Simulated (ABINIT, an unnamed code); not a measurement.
# Excitons of RbCdF3 (Pm-3m): kernels and approximations, part 2 of 3

Wanted: excitons and ε₂ of RbCdF3 (Pm-3m), with cost.

ABINIT 10.8.3 and the unnamed code; LDA and many-body steps on it, plane waves. Known limits of the many-body steps: not at the basis limit; d shell near the gap, gap tends to lie low; no spin-orbit coupling; coarse k mesh; bindings not settled in the k mesh.

So far. Step 5 (Excitons): The lowest state lies at 6.227 eV, 1.839 eV under the direct gap. Step 6 (Triplet (no exchange term)): The lowest triplet lies at 6.197 eV; without spin-orbit coupling triplets are dark, so no spectrum is read.

### Step 7. Beyond Tamm-Dancoff

Level of this step: Bethe-Salpeter equation on LDA with a scissors shift, plane waves, norm-conserving pseudopotentials (ABINIT).

The input, run.abi:

```
acell 3*1.0 Angstrom
rprim 
  4.424980730000 0.000000000000 0.000000000000
  0.000000000000 4.424980730000 0.000000000000
  0.000000000000 0.000000000000 4.424980730000
ntypat 3
znucl 37 48 9
natom 5
typat 1 2 3 3 3
xred 
  0.000000000000 0.000000000000 0.000000000000
  0.500000000000 0.500000000000 0.500000000000
  0.000000000000 0.500000000000 0.500000000000
  0.500000000000 0.000000000000 0.500000000000
  0.500000000000 0.500000000000 0.000000000000
pp_dirpath "pseudos"
pseudos "Rb.upf, Cd.upf, F.upf"
ecut 47
ngkpt 2 2 2
nshiftk 1
shiftk 0 0 0
kptopt 1
chksymbreak 0
istwfk *1
occopt 1
irdwfk 1
optdriver 99
bs_calctype 1
mbpt_sciss 3.606 eV
bs_loband 17
nband 27
bs_exchange_term 1
bs_coulomb_term 11
bs_coupling 1
bs_algorithm 1
bs_freq_mesh 0 12 0.1 eV
zcut 0.15 eV
ecuteps 3.6
ecutwfn 23.5
inclvkb 2
irdscr 1
indata_prefix "in"
outdata_prefix "out"
tmpdata_prefix "tmp"
```

The run is started by

```sh
> OMP_NUM_THREADS=1 mpirun -n 4 abinit run.abi > log
```

Numbers of over 12 decimals in the logs are rounded to 6 here.

Output:

```text
.Version 10.8.3 of ABINIT. v10.8.2 released Aug 2026.

 Symmetries : space group Pm -3 m (#221); Bravais cP (primitive cubic)
[... echo of the input left out ...]
== DATASET  1 ==================================================================
-   mpi_nproc: 4, omp_nthreads: 1 (-1 if OMP is not activated)

--- !DatasetInfo
iteration_state: {dtset: 1, }
dimensions: {natom: 5, nkpt: 4, mband: 27, nsppol: 1, nspinor: 1, nspden: 1, mpw: 3191, }
cutoff_energies: {ecut:  23.5, pawecutdg:  -1.0, }
electrons: {nelect:   5.00000000E+01, charge:   0.00000000E+00, occopt:   1.00000000E+00, tsmear:   1.00000000E-02, }

 Exciton: Calculation of dielectric properties by solving the Bethe-Salpeter equation
 in frequency domain and reciprocal space on a transitions basis set.
 Based on a program developed by L. Reining, V. Olevano, F. Sottile,
 S. Albrecht, and G. Onida. Incorporated in ABINIT by M. Giantomassi.

.Using double precision arithmetic ; gwpc =  8

[... cell and pseudopotentials left out ...]
--------------------------------------------------------------------------------

 ==== K-mesh for the wavefunctions ====
 Number of points in the irreducible wedge :     4
[... list of points left out ...]
 Together with 48 symmetry operations and time-reversal symmetry
 yields     8 points in the full Brillouin Zone.

 ==== Q-mesh for the screening function ====
 Number of points in the irreducible wedge :     4
[... list of points left out ...]
 Together with 48 symmetry operations and time-reversal symmetry
 yields     8 points in the full Brillouin Zone.

 vcoul_init : cutoff-mode = AUXILIARY_FUNCTION
 q-points for optical limit:   1
     1)      0.000010    0.000020    0.000030
 setmesh: FFT mesh size selected  =    25x   25x   25
          total number of points  =        15625
[...]
q = (  0.000000  0.000000  1.330854) [r.l.u.]
 q = (  1.330854  0.000000  0.000000) [r.l.u.]
 q = (  0.000000  1.330854  0.000000) [r.l.u.]
 q = (  0.000000  0.000000  1.330854) [r.l.u.]
 Number of electrons calculated from density =   49.9710; Expected =   50.0000
 average of density, n =  0.085465
 r_s =    1.4083
 omega_plasma =   28.2000 [eV]

. Writing resonant excitonic Hamiltonian on file out_BSR; file size=   0.00 [Gb].
. Writing coupling excitonic Hamiltonian on file out_BSC; file size=   0.00 [Gb].
. Direct diagonalization of the full excitonic Hamiltonian, Matrix size= 288
. Using LAPACK sequential version to solve FHv = ev with H positive definite.
 First excitonic eigenvalue:    6.24 [eV].
 Last  excitonic eigenvalue:   14.46 [eV].

 GW  direct gap       8.07  0.00 [eV]
 EXC direct gap       6.24  0.00 [eV]
 EXC binding energy   1.83  0.00 [eV]

 Excitonic eigenvalues up to the GW energy gap [eV]
145 (  6.24  0.00)
146 (  6.24  0.00)
147 (  6.24  0.00)
[...]
152 (  7.94  0.00)
153 (  7.95  0.00)

 Macroscopic dielectric function:
 omega [eV] <KS_RPA_nlf>  <GW_RPA_nlf>  <BSE>
   0.0000   1.5275   0.0000   1.3375   0.0000   1.4419   0.0000
   0.1000   1.5277   0.0005   1.3376   0.0001   1.4420   0.0002
   0.2000   1.5281   0.0009   1.3377   0.0002   1.4422   0.0005
[...]
0.8000   1.5374   0.0038   1.3397   0.0008   1.4470   0.0019
   0.9000   1.5402   0.0044   1.3403   0.0009   1.4484   0.0022

 Writing KS-RPA macroscopic dielectric function without local fields to file: out_RPA_NLF_MDF
 Writing GW-RPA macroscopic dielectric function without local fields to file: out_GW_NLF_MDF
 Writing EXC Macroscopic dielectric function to file: out_EXC_MDF

== END DATASET(S) ==============================================================
================================================================================

 -outvars: echo values of variables after computation  --------
           etotal      0.0000000000E+00
            nband          27
             nkpt           4
          spgroup         221
 [... the other variables as echoed above ...]

 Calculation completed.
```

Hardware: 4 MPI ranks of Intel Xeon Platinum 8488C (Sapphire Rapids), shared host.

Numbers from this step:

| Quantity | Value |
| --- | --- |
| direct gap of the transition levels | 8.066 eV |
| transitions in the window | 144 |
| lowest state | 6.24 eV |
| binding of the lowest state below the direct gap | 1.826 eV |
| Coulomb term of one mesh cell | 1.925 eV |

The binding is 0.95 times the screened Coulomb term of one mesh cell (1.93 eV), so it is not shown settled.

The lowest state lies at 6.240 eV, 1.826 eV under the direct gap.

The ε₂ has structure finer than the step of the table below, so its rows give means over 0.5 eV, whole bins alone (the curve runs from 0 to 11.9 eV). Peaks (eV: height): BSE 6.20: 3.82, 7.90: 1.29, 8.90: 2.1, 10.30: 1.75; no electron-hole interaction 8.10: 2.80, 9.80: 0.789, 10.80: 1.59; Kohn-Sham, no shift 4.50: 2.75, 6.20: 0.776, 7.20: 1.58, 8.70: 2.72, 9.60: 1.01.

Mean over the three Cartesian directions of q; broadening 0.15 eV; transition window only. Limits: finite bands, cutoff and mesh; d shell near the gap, gap tends to lie low; no spin-orbit coupling; coarse k mesh; exciton not shown settled in the k mesh. Table of ε₂ by photon energy; means over each step:

| photon energy (eV) | BSE | no electron-hole interaction | Kohn-Sham, no shift |
| --- | --- | --- | --- |
| 0.5 | 0.00121 | 5.0e-4 | 0.00233 |
| 1.0 | 0.00247 | 0.00103 | 0.00495 |
| 1.5 | 0.00392 | 0.00159 | 0.00828 |
| 2.0 | 0.00566 | 0.00222 | 0.0131 |
| 2.5 | 0.00788 | 0.00293 | 0.0210 |
| 3.0 | 0.0110 | 0.00377 | 0.0372 |
| 3.5 | 0.0155 | 0.00482 | 0.0837 |
| 4.0 | 0.0229 | 0.00618 | 0.399 |
| 4.5 | 0.0370 | 0.00797 | 1.77 |
| 5.0 | 0.0702 | 0.0105 | 0.298 |
| 5.5 | 0.196 | 0.0145 | 0.134 |
| 6.0 | 1.64 | 0.0212 | 0.458 |
| 6.5 | 1.54 | 0.0345 | 0.323 |
| 7.0 | 0.232 | 0.0699 | 0.854 |
| 7.5 | 0.284 | 0.253 | 1.04 |
| 8.0 | 0.869 | 1.74 | 0.545 |
| 8.5 | 0.535 | 0.469 | 2.02 |
| 9.0 | 1.49 | 0.137 | 1.34 |
| 9.5 | 0.543 | 0.344 | 0.698 |
| 10.0 | 0.987 | 0.415 | 0.450 |
| 10.5 | 1.20 | 0.600 | 0.260 |
| 11.0 | 0.437 | 1.25 | 0.117 |
| 11.5 | 0.285 | 0.462 | 0.0378 |

### Step 8. Dielectric constant by perturbation theory

This step: unnamed code; DFT, LDA, linear response to an electric field, plane waves, PAW.

ε∞ sets how strongly the crystal screens. Perturbation theory gives it with local fields and without a sum over empty bands.

The input, input.yaml:

```yaml
crystal:
  lattice:
    - [4.42498073, 0.0, 0.0]
    - [0.0, 4.42498073, 0.0]
    - [0.0, 0.0, 4.42498073]
  atoms:
    - { symbol: Rb, position: [0.0, 0.0, 0.0] }
    - { symbol: Cd, position: [0.5, 0.5, 0.5] }
    - { symbol: F, position: [0.0, 0.5, 0.5] }
    - { symbol: F, position: [0.5, 0.0, 0.5] }
    - { symbol: F, position: [0.5, 0.5, 0.0] }
kpoints:
  mp_grid: { grid: [6, 6, 6] }
hamiltonian:
  xc: lda
scf:
  occupations: { method: fixed }
dielectric: {}
```

The run is started by

```sh
> dft run input.yaml --threads 4 --pin off --max-ram 5529MiB --backend cpu --events-out ev --progress --plain --runs-dir out
```

Output:

```text
Engine: dft, x86_64-unknown-linux-gnu
Pseudopotentials: kind: paw
Pseudopotential: Rb, paw, valence charge 9, recommended cutoff 420 eV (normal), Rb.paw
Pseudopotential: Cd, paw, valence charge 20, recommended cutoff 420 eV (normal), Cd.paw
Pseudopotential: F, paw, valence charge 7, recommended cutoff 420 eV (normal), F.paw
Functional definition: SPW92
  exchange = slater_x
  correlation = pw_c
[...]
2.37821   -0.00000   -0.00000
        -0.00000    2.37821    0.00000
[...]
site 2:
[...]
site 3:
[...]
0.00000    0.00000   -0.91151
    site 4:
        -0.91151    0.00000   -0.00000
         0.00000   -0.91151    0.00000
         0.00000    0.00000   -1.78955
  Z* charge neutrality: 1.754e-5 e pre-enforcement
  k-mesh period / interband length: 26.5 Å / 1.15 Å = 23.00 at k = (0.0000, 0.0000, 0.0000), direct gap 4.456 eV — 14 or more, which is no proof of convergence
[key lines of the parts left out:]
SCF converged after 9 iterations
Free energy (F): -13673.649731 eV
Fermi energy:    3.941329 eV
```

Elapsed: 5.7 s, on 4 threads; peak memory 0.69 GiB; 21 s of CPU time.

The field response gives a mean ε∞ of 2.50, which the model screening below takes as its input.

### Step 9. Model screening

This step: ABINIT 10.8.3; Bethe-Salpeter equation on LDA with a scissors shift, plane waves, norm-conserving pseudopotentials.

run.abi, as its differences from that of step 7:

```diff
@@ -29,9 +29,9 @@
 mbpt_sciss 3.606 eV
-bs_loband 17
-nband 27
+bs_loband 12
+nband 28
 bs_exchange_term 1
-bs_coulomb_term 11
-bs_coupling 1
-bs_algorithm 1
-bs_freq_mesh 0 12 0.1 eV
+bs_coulomb_term 21
+bs_coupling 0
+bs_algorithm 2
+bs_freq_mesh 0 14 0.1 eV
 zcut 0.15 eV
@@ -40,3 +40,6 @@
 inclvkb 2
-irdscr 1
+mdf_epsinf 2.5
+irdden 1
+bs_haydock_niter 300
+bs_haydock_tol -0.02 0
 indata_prefix "in"
```

The run is started by

```sh
> OMP_NUM_THREADS=1 mpirun -n 4 abinit run.abi > log
```

Output:

```text
.Version 10.8.3 of ABINIT. v10.8.2 released Aug 2026.

 Symmetries : space group Pm -3 m (#221); Bravais cP (primitive cubic)
[... echo of the input left out ...]
== DATASET  1 ==================================================================
-   mpi_nproc: 4, omp_nthreads: 1 (-1 if OMP is not activated)

--- !DatasetInfo
iteration_state: {dtset: 1, }
dimensions: {natom: 5, nkpt: 4, mband: 28, nsppol: 1, nspinor: 1, nspden: 1, mpw: 3191, }
cutoff_energies: {ecut:  23.5, pawecutdg:  -1.0, }
[...]
0.1000   1.6765   0.0005   1.4461   0.0001   1.5846   0.0003
   0.2000   1.6770   0.0010   1.4462   0.0002   1.5849   0.0006
[...]
0.8000   1.6873   0.0042   1.4486   0.0010   1.5906   0.0023
   0.9000   1.6903   0.0048   1.4493   0.0011   1.5922   0.0026

== END DATASET(S) ==============================================================
================================================================================

 -outvars: echo values of variables after computation  --------
           etotal      0.0000000000E+00
            nband          28
             nkpt           4
          spgroup         221
 [... the other variables as echoed above ...]

 Calculation completed.
```

Numbers from this step:

| Item | Value |
| --- | --- |
| direct gap of the transition levels | 8.066 eV |
| transitions in the window | 336 |
| Coulomb term of one mesh cell | 1.847 eV |

### Step 10. Empty states on the mesh, 4×4×4 mesh, 42 bands

This step: DFT, LDA, plane waves, norm-conserving pseudopotentials.

run.abi, as its differences from that of step 9:

```diff
@@ -18,28 +18,15 @@
 ecut 47
-ngkpt 2 2 2
+ngkpt 4 4 4
 nshiftk 1
-shiftk 0 0 0
-kptopt 1
+shiftk 0.11 0.21 0.31
+kptopt 3
 chksymbreak 0
+iscf -2
+irdden 1
 istwfk *1
-occopt 1
-irdwfk 1
-optdriver 99
-bs_calctype 1
-mbpt_sciss 3.606 eV
-bs_loband 12
-nband 28
-bs_exchange_term 1
-bs_coulomb_term 21
-bs_coupling 0
-bs_algorithm 2
-bs_freq_mesh 0 14 0.1 eV
-zcut 0.15 eV
-ecuteps 3.6
-ecutwfn 23.5
-inclvkb 2
-mdf_epsinf 2.5
-irdden 1
-bs_haydock_niter 300
-bs_haydock_tol -0.02 0
+nband 42
+nbdbuf 4
+tolwfr 1e-09
+nstep 60
+prtvol 0
 indata_prefix "in"
```

Output:

```text
.Version 10.8.3 of ABINIT. v10.8.2 released Aug 2026.

 Symmetries : space group Pm -3 m (#221); Bravais cP (primitive cubic)
[... echo of the input left out ...]
== DATASET  1 ==================================================================
-   mpi_nproc: 4, omp_nthreads: 1 (-1 if OMP is not activated)

--- !DatasetInfo
iteration_state: {dtset: 1, }
dimensions: {natom: 5, nkpt: 64, mband: 42, nsppol: 1, nspinor: 1, nspden: 1, mpw: 9022, }
cutoff_energies: {ecut:  47.0, pawecutdg:  -1.0, }
[...]
-0.03255    0.13675    0.31865    0.31892    0.34397    0.41147    0.41240    0.41506
   0.46670    0.47249    0.47906    0.67289    0.69162    0.70496    0.71009    0.71451
   0.71881    0.74117
 prteigrs : prtvol=0 or 1, do not print more k-points.

== END DATASET(S) ==============================================================
================================================================================

 -outvars: echo values of variables after computation  --------
            nband          42
             nkpt          64
          spgroup         221
 [... the other variables as echoed above ...]

 Calculation completed.
```

This step gave:

```yaml
gap: 3.130 eV
k_of_the_valence_top: -0.4725, -0.4475, -0.4225
k_of_the_conduction_bottom: 0.0275, 0.0525, 0.0775
least_direct_gap: 4.607 eV
k_points_computed: 64
lowest_point_of_the_top_converged_band_above_the_valence_top: 14.19 eV
```

On this mesh the gap is 3.130 eV.

### Step 11. Denser, shifted k mesh (4×4×4)

This step: Bethe-Salpeter equation on LDA with a scissors shift, plane waves, norm-conserving pseudopotentials.

run.abi, as its differences from that of step 10:

```diff
@@ -23,10 +23,23 @@
 chksymbreak 0
-iscf -2
+istwfk *1
+occopt 1
+irdwfk 1
+optdriver 99
+bs_calctype 1
+mbpt_sciss 3.606 eV
+bs_loband 12
+nband 28
+bs_exchange_term 1
+bs_coulomb_term 21
+bs_coupling 0
+bs_algorithm 2
+bs_freq_mesh 0 14 0.1 eV
+zcut 0.15 eV
+ecuteps 3
+ecutwfn 23.5
+inclvkb 2
+mdf_epsinf 2.5
 irdden 1
-istwfk *1
-nband 42
-nbdbuf 4
-tolwfr 1e-09
-nstep 60
-prtvol 0
+bs_haydock_niter 300
+bs_haydock_tol -0.02 0
 indata_prefix "in"
```

Output:

```text
.Version 10.8.3 of ABINIT. v10.8.2 released Aug 2026.

 Symmetries : space group Pm -3 m (#221); Bravais cP (primitive cubic)
[... echo of the input left out ...]
== DATASET  1 ==================================================================
-   mpi_nproc: 4, omp_nthreads: 1 (-1 if OMP is not activated)

--- !DatasetInfo
iteration_state: {dtset: 1, }
dimensions: {natom: 5, nkpt: 64, mband: 28, nsppol: 1, nspinor: 1, nspden: 1, mpw: 3196, }
cutoff_energies: {ecut:  23.5, pawecutdg:  -1.0, }
[...]
0.1000   1.6486   0.0004   1.4344   0.0001   1.5624   0.0002
   0.2000   1.6490   0.0008   1.4345   0.0002   1.5627   0.0005
[...]
0.8000   1.6572   0.0033   1.4367   0.0009   1.5677   0.0020
   0.9000   1.6596   0.0038   1.4374   0.0010   1.5691   0.0023

== END DATASET(S) ==============================================================
================================================================================

 -outvars: echo values of variables after computation  --------
           etotal      0.0000000000E+00
            nband          28
             nkpt          64
          spgroup         221
 [... the other variables as echoed above ...]

 Calculation completed.
```

This step gave:

```
direct gap of the transition levels : 8.213 eV
transitions in the window           : 2688
Coulomb term of one mesh cell       : 0.9234 eV
```

The ε₂ has structure finer than the step of the table below, so its rows give means over 0.5 eV, whole bins alone (the curve runs from 0 to 13.9 eV). Peaks (eV: height): BSE 7.10: 4.16, 8.20: 2.49, 11.00: 0.938; no electron-hole interaction 9.60: 1.62, 10.20: 1.68, 10.90: 1.27, 12.00: 1.16, 13.40: 1.25; Kohn-Sham, no shift 6.00: 1.62, 6.60: 1.68, 7.30: 1.27, 8.40: 1.16, 9.70: 1.25, 13.20: 0.458.

Mean over the three Cartesian directions of q; broadening 0.15 eV; transition window only. Limits: finite bands, cutoff and mesh; d shell near the gap, gap tends to lie low; no spin-orbit coupling; exciton not shown settled in the k mesh. The ε₂ by photon energy; means over each step:

| photon energy (eV) | BSE | no electron-hole interaction | Kohn-Sham, no shift |
| --- | --- | --- | --- |
| 0.5 | 0.00124 | 5.4e-4 | 0.00204 |
| 1.0 | 0.00257 | 0.00110 | 0.00427 |
| 1.5 | 0.00400 | 0.00172 | 0.00685 |
| 2.0 | 0.00570 | 0.00236 | 0.0102 |
| 2.5 | 0.00775 | 0.00308 | 0.0147 |
| 3.0 | 0.0103 | 0.00392 | 0.0217 |
| 3.5 | 0.0138 | 0.00492 | 0.0346 |
| 4.0 | 0.0188 | 0.00612 | 0.0697 |
| 4.5 | 0.0264 | 0.00764 | 0.298 |
| 5.0 | 0.0393 | 0.00958 | 0.564 |
| 5.5 | 0.0647 | 0.0123 | 0.997 |
| 6.0 | 0.130 | 0.0161 | 1.51 |
| 6.5 | 0.454 | 0.0221 | 1.54 |
| 7.0 | 2.81 | 0.0330 | 1.15 |
| 7.5 | 1.63 | 0.0594 | 1.12 |
| 8.0 | 2.00 | 0.228 | 0.898 |
| 8.5 | 1.34 | 0.500 | 1.05 |
| 9.0 | 0.760 | 0.896 | 0.984 |
| 9.5 | 0.579 | 1.46 | 1.16 |
| 10.0 | 0.509 | 1.52 | 1.09 |
| 10.5 | 0.496 | 1.25 | 0.731 |
| 11.0 | 0.792 | 1.16 | 0.344 |
| 11.5 | 0.583 | 0.895 | 0.172 |
| 12.0 | 0.654 | 1.06 | 0.143 |
| 12.5 | 0.447 | 0.952 | 0.237 |
| 13.0 | 0.315 | 1.12 | 0.396 |
| 13.5 | 0.245 | 1.14 | 0.369 |

### Step 12. Empty states on the mesh, 4×4×4 mesh, 42 bands

This step: DFT, LDA, plane waves, norm-conserving pseudopotentials.

run.abi, as its differences from that of step 11:

```diff
@@ -23,23 +23,10 @@
 chksymbreak 0
+iscf -2
+irdden 1
 istwfk *1
-occopt 1
-irdwfk 1
-optdriver 99
-bs_calctype 1
-mbpt_sciss 3.606 eV
-bs_loband 12
-nband 28
-bs_exchange_term 1
-bs_coulomb_term 21
-bs_coupling 0
-bs_algorithm 2
-bs_freq_mesh 0 14 0.1 eV
-zcut 0.15 eV
-ecuteps 3
-ecutwfn 23.5
-inclvkb 2
-mdf_epsinf 2.5
-irdden 1
-bs_haydock_niter 300
-bs_haydock_tol -0.02 0
+nband 42
+nbdbuf 4
+tolwfr 1e-09
+nstep 60
+prtvol 0
 indata_prefix "in"
```

Output:

```text
.Version 10.8.3 of ABINIT. v10.8.2 released Aug 2026.

 Symmetries : space group Pm -3 m (#221); Bravais cP (primitive cubic)
[... echo of the input left out ...]
== DATASET  1 ==================================================================
-   mpi_nproc: 4, omp_nthreads: 1 (-1 if OMP is not activated)

--- !DatasetInfo
iteration_state: {dtset: 1, }
dimensions: {natom: 5, nkpt: 64, mband: 42, nsppol: 1, nspinor: 1, nspden: 1, mpw: 9022, }
cutoff_energies: {ecut:  47.0, pawecutdg:  -1.0, }
[...]
-0.03255    0.13675    0.31865    0.31892    0.34397    0.41147    0.41240    0.41506
   0.46670    0.47249    0.47906    0.67289    0.69162    0.70496    0.71009    0.71451
   0.71881    0.74117
 prteigrs : prtvol=0 or 1, do not print more k-points.

== END DATASET(S) ==============================================================
================================================================================

 -outvars: echo values of variables after computation  --------
            nband          42
             nkpt          64
          spgroup         221
 [... the other variables as echoed above ...]

 Calculation completed.
```

Numbers from this step:

```
gap                                                           : 3.130 eV
k of the valence top                                          : -0.4725, -0.4475, -0.4225
k of the conduction bottom                                    : 0.0275, 0.0525, 0.0775
least direct gap                                              : 4.607 eV
k points computed                                             : 64
lowest point of the top converged band, above the valence top : 14.19 eV
```

On this mesh the gap is 3.130 eV.

[end of part 2 of 3]

[Paths, hosts, dates, memory and timing lines, banners, echoed tables and standing remarks are left out of the program output.]

[Logs are printed without paths, hosts, clocks, repeated set-up lines and the standing remarks that a program may print on its own settings, such as how far it seeks lower states.]

[Runs of the session that timed out or met a known fault of the program may be left out.]

[Hosts, paths, dates, database ids (printed as entryN), source tags and the programs' standing remarks are cut or masked in the printed files.]

[G0W0 gaps are taken among the corrected bands and points alone; a level outside them can change the order at an edge.]

[Where the unnamed code stands beside ABINIT at settings called matched, ABINIT's density can come from a denser mesh and the files from another edition; pairs whose starting gaps differed by over 0.03 eV were left out, so agreement reads better than it is.]
